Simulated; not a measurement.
## Glassy Ba4.1Hf30.6O65.3 (121 atoms): cheaper and dearer calculations compared

Aim: see how far forces, energy, pressure and gap of glassy Ba4.1Hf30.6O65.3 (121 atoms) move when the settings change, and what each change costs. A setting counts as converged where the r.m.s. difference of forces stays under 1 % of the r.m.s. force.

Calculated with an electronic-structure code; Kohn-Sham DFT, PBE, PAW (set soft_2), plane waves.

**What experiment says.** The Hf-O bond length of an amorphous hafnium oxide film with 12% of Hf replaced by Ba, grown by pulsed laser deposition, was obtained by fitting Hf L3-edge EXAFS (“Structure-evolution-designed amorphous oxides for dielectric energy storage”, 2023, PMC10213053): nearest Hf–O distance 2.08 Å.

### Step 1. The starting structure

The cell holds 121 atoms: 5 Ba, 37 Hf and 79 O. Cell: a = 11.844 Å, b = 11.844 Å, c = 11.844 Å, α = 90.0°, β = 90.0°, γ = 90.0°. 121 atoms (5 Ba, 37 Zr, 79 O) placed at random at 5.15 g/cm³, melted at 4500 K for 20 ps at fixed volume with the Morse and Coulomb pair potential with partial charges (Pedone, Malavasi, Menziani, Cormack and Segre, J. Phys. Chem. B 110, 11780 (2006)). Quenched from 4500 K to 300 K at 20 K/ps and fixed volume, held 20 ps at zero pressure. Then Zr was replaced by Hf (the potential has no terms for the new elements, so the cell is a start for a DFT relaxation).

What the set-up can't give: The quench rate of 20 K/ps far exceeds what a furnace or splat quench reaches, so expect more defects and frozen-in strain than in a real sample. The network of bonds at the start is that of the classical potential that made the cell, and needn't be the one that DFT or experiment would give. Sampling is at Γ alone, for a cell whose shortest periodic width is 12 Å. The levels lack spin–orbit coupling, which is large for the heavy elements here.

### Step 2. Plane-wave single point

This run is the reference for what follows, at a cutoff of 420 eV.

Input file input.yaml:

```yaml
crystal:
  lattice:
    - [11.84387, 0.0, 0.0]
    - [0.0, 11.84387, 0.0]
    - [0.0, 0.0, 11.84387]
  atoms:
    - { symbol: Ba, position: [0.85, 0.82379, 0.66328] }
    - { symbol: Ba, position: [0.1396, 0.11506, 0.2547] }
    - { symbol: Ba, position: [0.17667, 0.49328, 0.90998] }
    - { symbol: Ba, position: [0.98661, 0.83064, 0.0707] }
    - { symbol: Ba, position: [0.29773, 0.07016, 0.62916] }
    - { symbol: Hf, position: [0.5816, 0.62602, 0.71347] }
    - { symbol: Hf, position: [0.58987, 0.88433, 0.49111] }
    - { symbol: Hf, position: [0.58168, 0.29778, 0.18738] }
    - { symbol: Hf, position: [0.13544, 0.83088, 0.7867] }
    - { symbol: Hf, position: [0.78082, 0.32914, 0.92716] }
    - { symbol: Hf, position: [0.3117, 0.34652, 0.14643] }
    - { symbol: Hf, position: [0.36565, 0.28867, 0.40798] }
    - { symbol: Hf, position: [0.51295, 0.48762, 0.00178] }
    - { symbol: Hf, position: [0.47963, 0.0109, 0.03522] }
    - { symbol: Hf, position: [0.66908, 0.78989, 0.92892] }
    - { symbol: Hf, position: [0.31833, 0.45957, 0.59974] }
    - { symbol: Hf, position: [0.06321, 0.57212, 0.18284] }
    - { symbol: Hf, position: [0.09283, 0.3846, 0.39725] }
    - { symbol: Hf, position: [0.76646, 0.09789, 0.13195] }
    - { symbol: Hf, position: [0.89167, 0.57307, 0.86896] }
    - { symbol: Hf, position: [0.32531, 0.74215, 0.57983] }
    - { symbol: Hf, position: [0.36555, 0.74959, 0.89959] }
    - { symbol: Hf, position: [0.04593, 0.28151, 0.76097] }
    - { symbol: Hf, position: [0.86596, 0.28501, 0.27936] }
    - { symbol: Hf, position: [0.54874, 0.74853, 0.20864] }
    - { symbol: Hf, position: [0.63448, 0.0772, 0.76209] }
    - { symbol: Hf, position: [0.36945, 0.26086, 0.8591] }
    - { symbol: Hf, position: [0.31707, 0.5976, 0.29773] }
    - { symbol: Hf, position: [0.86678, 0.97269, 0.35235] }
    - { symbol: Hf, position: [0.82156, 0.42554, 0.58493] }
    - { symbol: Hf, position: [0.94504, 0.13969, 0.55446] }
    - { symbol: Hf, position: [0.16656, 0.10992, 0.95096] }
    [... 83 atom lines left out ...]
    - { symbol: O, position: [0.23661, 0.50271, 0.15905] }
    - { symbol: O, position: [0.62433, 0.96555, 0.63536] }
    - { symbol: O, position: [0.21411, 0.60072, 0.59471] }
    - { symbol: O, position: [0.98803, 0.70527, 0.49589] }
    - { symbol: O, position: [0.98353, 0.88669, 0.83896] }
    - { symbol: O, position: [0.90264, 0.11174, 0.2476] }
kpoints:
  mp_grid: { grid: [1, 1, 1] }
hamiltonian:
  xc: pbe
scf:
  occupations: { method: fixed }
output:
  forces: true
  stress: true
  populations: true
  dos:
    method: { smearing: { sigma: 0.15 } }
    de: 0.1
    projected: { site_lists: { Ba: [Ba], Hf: [Hf], O: [O] } }
  eigenvalues: true
  write_density: true
  write_potential: true
  volumetric_format: npy
  elf: true
```

Command:

```console
$ dft run input.yaml --threads 8 --pin off --max-ram 15872MiB --backend cpu --events-out ev --progress --plain --runs-dir out
```

Numbers of over 12 decimals in the logs are rounded to 6 here.

What it wrote:

```text
Engine: dft, x86_64-unknown-linux-gnu
Pseudopotentials: kind: paw
Pseudopotential: Ba, paw, valence charge 10, recommended cutoff 420 eV (normal), Ba.paw
Pseudopotential: Hf, paw, valence charge 26, recommended cutoff 420 eV (normal), Hf.paw
Pseudopotential: O, paw, valence charge 6, recommended cutoff 420 eV (normal), O.paw
[... 5 lines on functional and potentials left out ...]
Crystal: 121 atoms, lattice volume = 1661.426 Å³
Basis set: ecut = 420 eV, 32423 PW (Γ), exchange–correlation on 160×160×160 points (8 copies of the dense FFT grid, shifted against one another)
Bands: 892, of which v1, the nominal top of the filled ones, is band 743 counted from 1 (742 counted from 0)
Symmetry: 1 space group operations
Space group: P1 (ITA 1), of the structure as read, at distance tolerance 1.2e-4 Å
k-points: 1
[... 7 lines on functional and potentials left out ...]
Initial density: superposition of atomic densities (neutral atoms: chi_scale 0, normalization atom), corrected by the library's trained network
Initial wavefunctions: pseudopotential atomic-orbital guess
Functional: x = pbe(κ = 0.804, μ = 0.219515), c = pbe(β = 0.066725)
SCF iter   1: F=—  HF=-656461.682086 eV  |F-HF|=—  |Δ(HF+E_count)|=         —  Δρ=3.70e-3  dr2=2.63e-1  ethr=1.77e-3  ⟨swp⟩=4.0  Hψ=2720  notcnv=0  defer=147
preconditioner: auto → Resta (q_TF=auto, 2.678 Å⁻¹)  ε∞=4.9  [insulator: Δε(μ)=3.285 eV  Ē_g=17.311 eV  n_scr=514 (ndim 8)  ℏωp=34.2 eV  f_vac=0.099  ε∞_Penn≈4.9]
SCF iter   2: F=—  HF=-656461.657333 eV  |F-HF|=—  |Δ(HF+E_count)|=   2.48e-2  Δρ=1.88e-3  dr2=5.45e-2  ethr=1.77e-5  ⟨swp⟩=2.0  Hψ=1769  notcnv=0  defer=147
SCF iter   3: F=—  HF=-656461.658278 eV  |F-HF|=—  |Δ(HF+E_count)|=   9.46e-4  Δρ=8.19e-4  dr2=1.55e-2  ethr=3.67e-6  ⟨swp⟩=2.0  Hψ=1492  notcnv=0  defer=147
SCF iter   4: F=—  HF=-656461.658474 eV  |F-HF|=—  |Δ(HF+E_count)|=   1.96e-4  Δρ=2.52e-4  dr2=1.41e-3  ethr=1.04e-6  ⟨swp⟩=2.0  Hψ=1491  notcnv=0  defer=147
SCF iter   5: F=—  HF=-656461.658663 eV  |F-HF|=—  |Δ(HF+E_count)|=   1.89e-4  Δρ=1.47e-4  dr2=3.92e-4  ethr=9.47e-8  ⟨swp⟩=2.0  Hψ=1489  notcnv=0  defer=146
SCF iter   6: F=—  HF=-656461.658702 eV  |F-HF|=—  |Δ(HF+E_count)|=   3.94e-5  Δρ=4.57e-5  dr2=3.87e-5  ethr=2.63e-8  ⟨swp⟩=2.0  Hψ=1489  notcnv=0  defer=145
SCF iter   7: F=—  HF=-656461.657766 eV  |F-HF|=—  |Δ(HF+E_count)|=   9.36e-4  Δρ=3.18e-5  dr2=1.59e-5  ethr=2.61e-9  ⟨swp⟩=3.0  Hψ=1636  notcnv=0  defer=146
SCF iter   8: F=—  HF=-656461.657767 eV  |F-HF|=—  |Δ(HF+E_count)|=   1.18e-6  Δρ=1.10e-5  dr2=2.09e-6  ethr=1.07e-9  ⟨swp⟩=2.0  Hψ=1486  notcnv=0  defer=146
SCF iter   9: F=—  HF=-656461.657768 eV  |F-HF|=—  |Δ(HF+E_count)|=   1.00e-6  Δρ=3.77e-6  dr2=2.75e-7  ethr=1.41e-10  ⟨swp⟩=2.0  Hψ=1489  notcnv=0  defer=146
SCF iter  10: F=—  HF=-656461.657768 eV  |F-HF|=—  |Δ(HF+E_count)|=   1.97e-7  Δρ=3.06e-6  dr2=1.48e-7  ethr=6.73e-12  ⟨swp⟩=19.0  Hψ=9455  notcnv=0
SCF iter  11: F=-656461.657768 eV  HF=-656461.657768 eV  |F-HF|=3.84e-9  |Δ(HF+E_count)|=   1.00e-8  Δρ=1.01e-6  dr2=1.95e-8  ethr=6.73e-12  ⟨swp⟩=9.0  Hψ=6988  notcnv=0
SCF 1 converged in 11 iterations: F = -656461.657768 eV  dr2 = 1.95e-8
  greatest PAW one-centre occupation: 0.999 electrons in one spin orbital (limit 2), on the Hf atom at site 38 (counted from 0), in its partial waves of l = 0
SCF converged after 11 iterations
Free energy (F): -656461.657768 eV
Harris-Foulkes:  -656461.657768 eV  (|F-HF|=3.84e-9)
Internal energy: -656461.657768 eV  (E = F + TS)
E sigma→0 (E₀):  -656461.657768 eV
Fermi energy:    11.755884 eV
--- Per-component energies (eV) ---
  E_band       = -3719.961828
  E_kinetic    = 30168.138538
  E_local      = -278209.405812  (includes V_loc(G=0)·N_el)
  E_nonlocal   = -41923.057617
  E_hartree    = 127214.983095
  E_xc         = -17747.107949
  E_vxc        = -17932.447488  (∫ρ·V_xc dr)
  E_paw        = -294906.942167  (= ΣΔE_a)
  E_vpaw       = 49746.654348  (= ΣTr[D̂ρ^β])
  E_aug_tail   = 0.194171  (compensation charges beyond the density's cutoff)
  E_ewald      = -181058.460027
  E_smearing   = -0.000000  (= −TS)
  E_closure    = -0.000000  (closes the sum)
  Σ components = -656461.657768   (vs F -656461.657768, Δ=0.00e0)
--- Forces (eV/Å), atoms counted from 1 ---
  atom   1  Ba    -0.81203613     0.17944982    -0.29880449
  atom   2  Ba    -0.72743070     0.74791114     0.80594363
  atom   3  Ba     0.78018639     0.56820186    -0.11369213
  atom   4  Ba    -0.57827555     0.28634060    -0.25010802
  atom   5  Ba    -1.20879730     0.08185913     1.23450273
  atom   6  Hf     0.61660783     0.95655673    -0.90951114
  atom   7  Hf     2.27523688    -1.44588766     2.16705703
  atom   8  Hf    -0.96597322     0.48720095    -1.19986001
  atom   9  Hf     0.04241860     0.46980410     0.64633163
  atom  10  Hf    -0.11829228    -1.01401505     0.48877787
  atom  11  Hf    -1.28112049    -0.75667526     0.59967868
  atom  12  Hf     0.24251205     1.90005782     0.05442863
  atom  13  Hf     0.43993275     0.82905550    -0.19793564
  atom  14  Hf     0.60427780     0.74562647    -1.79164766
[...]
atom 120  O     -0.60572926     0.13823408     0.14530786
  atom 121  O      0.67804887     1.15908004     0.16764555
  max |Σ_I F_I| component: 7.46e-5 eV/Å
--- Stress (GPa, compression-positive) ---
       -1.664490       1.075798       0.008708
        1.075798      -3.425706       2.340261
        0.008708       2.340261      -3.597007
  P = ⅓ Tr σ = -2.8957 GPa (-28.957 kbar)
--- Band table (eV) ---
  k-point 0: bands = ["-50.2310", "-50.2153", "-49.8083", "-49.7843", [... 876 levels ...], "18.8466", "18.8518", "18.8905", "18.9529", "18.9781", "18.9986", "19.0424", "19.0635", "19.0894", "19.1174", "19.1386", "19.1872"]
--- Löwdin populations: 121 sites ---
  site symbol       q [e]
     0     Ba      8.1881
     1     Ba      8.1833
     2     Ba      8.1817
[...]
120      O      6.7040
  spilling = 0.003397 (of n_electrons = 1486.000000)
```

It took 80 s on 8 threads of Intel Xeon at 2.70GHz, shared host; peak memory 3.7 GiB.

Numbers from this run:

```
free energy                                      : -656461.6578 eV
free energy per atom                             : -5425.3030 eV/atom
SCF cycles                                       : 11
pressure                                         : -2.896 GPa
r.m.s. force component                           : 0.6479 eV/Å
longest force                                    : 3.459 eV/Å
Fermi energy                                     : 11.76 eV
gap (highest filled to lowest empty level) : 3.232 eV
spilling of the projection                       : 0.003397
```

The r.m.s. force component of 0.65 eV/Å and the pressure of -2.9 GPa set the scale for the differences below.

(Continued in part 2 of 3.)

[Logs are printed without paths, hosts, clocks, repeated set-up lines and the standing remarks that a program may print on its own settings, such as how far it seeks lower states.]

[Hosts, paths, dates, database ids (printed as entryN), source tags and the programs' standing remarks are cut or masked in the printed files.]
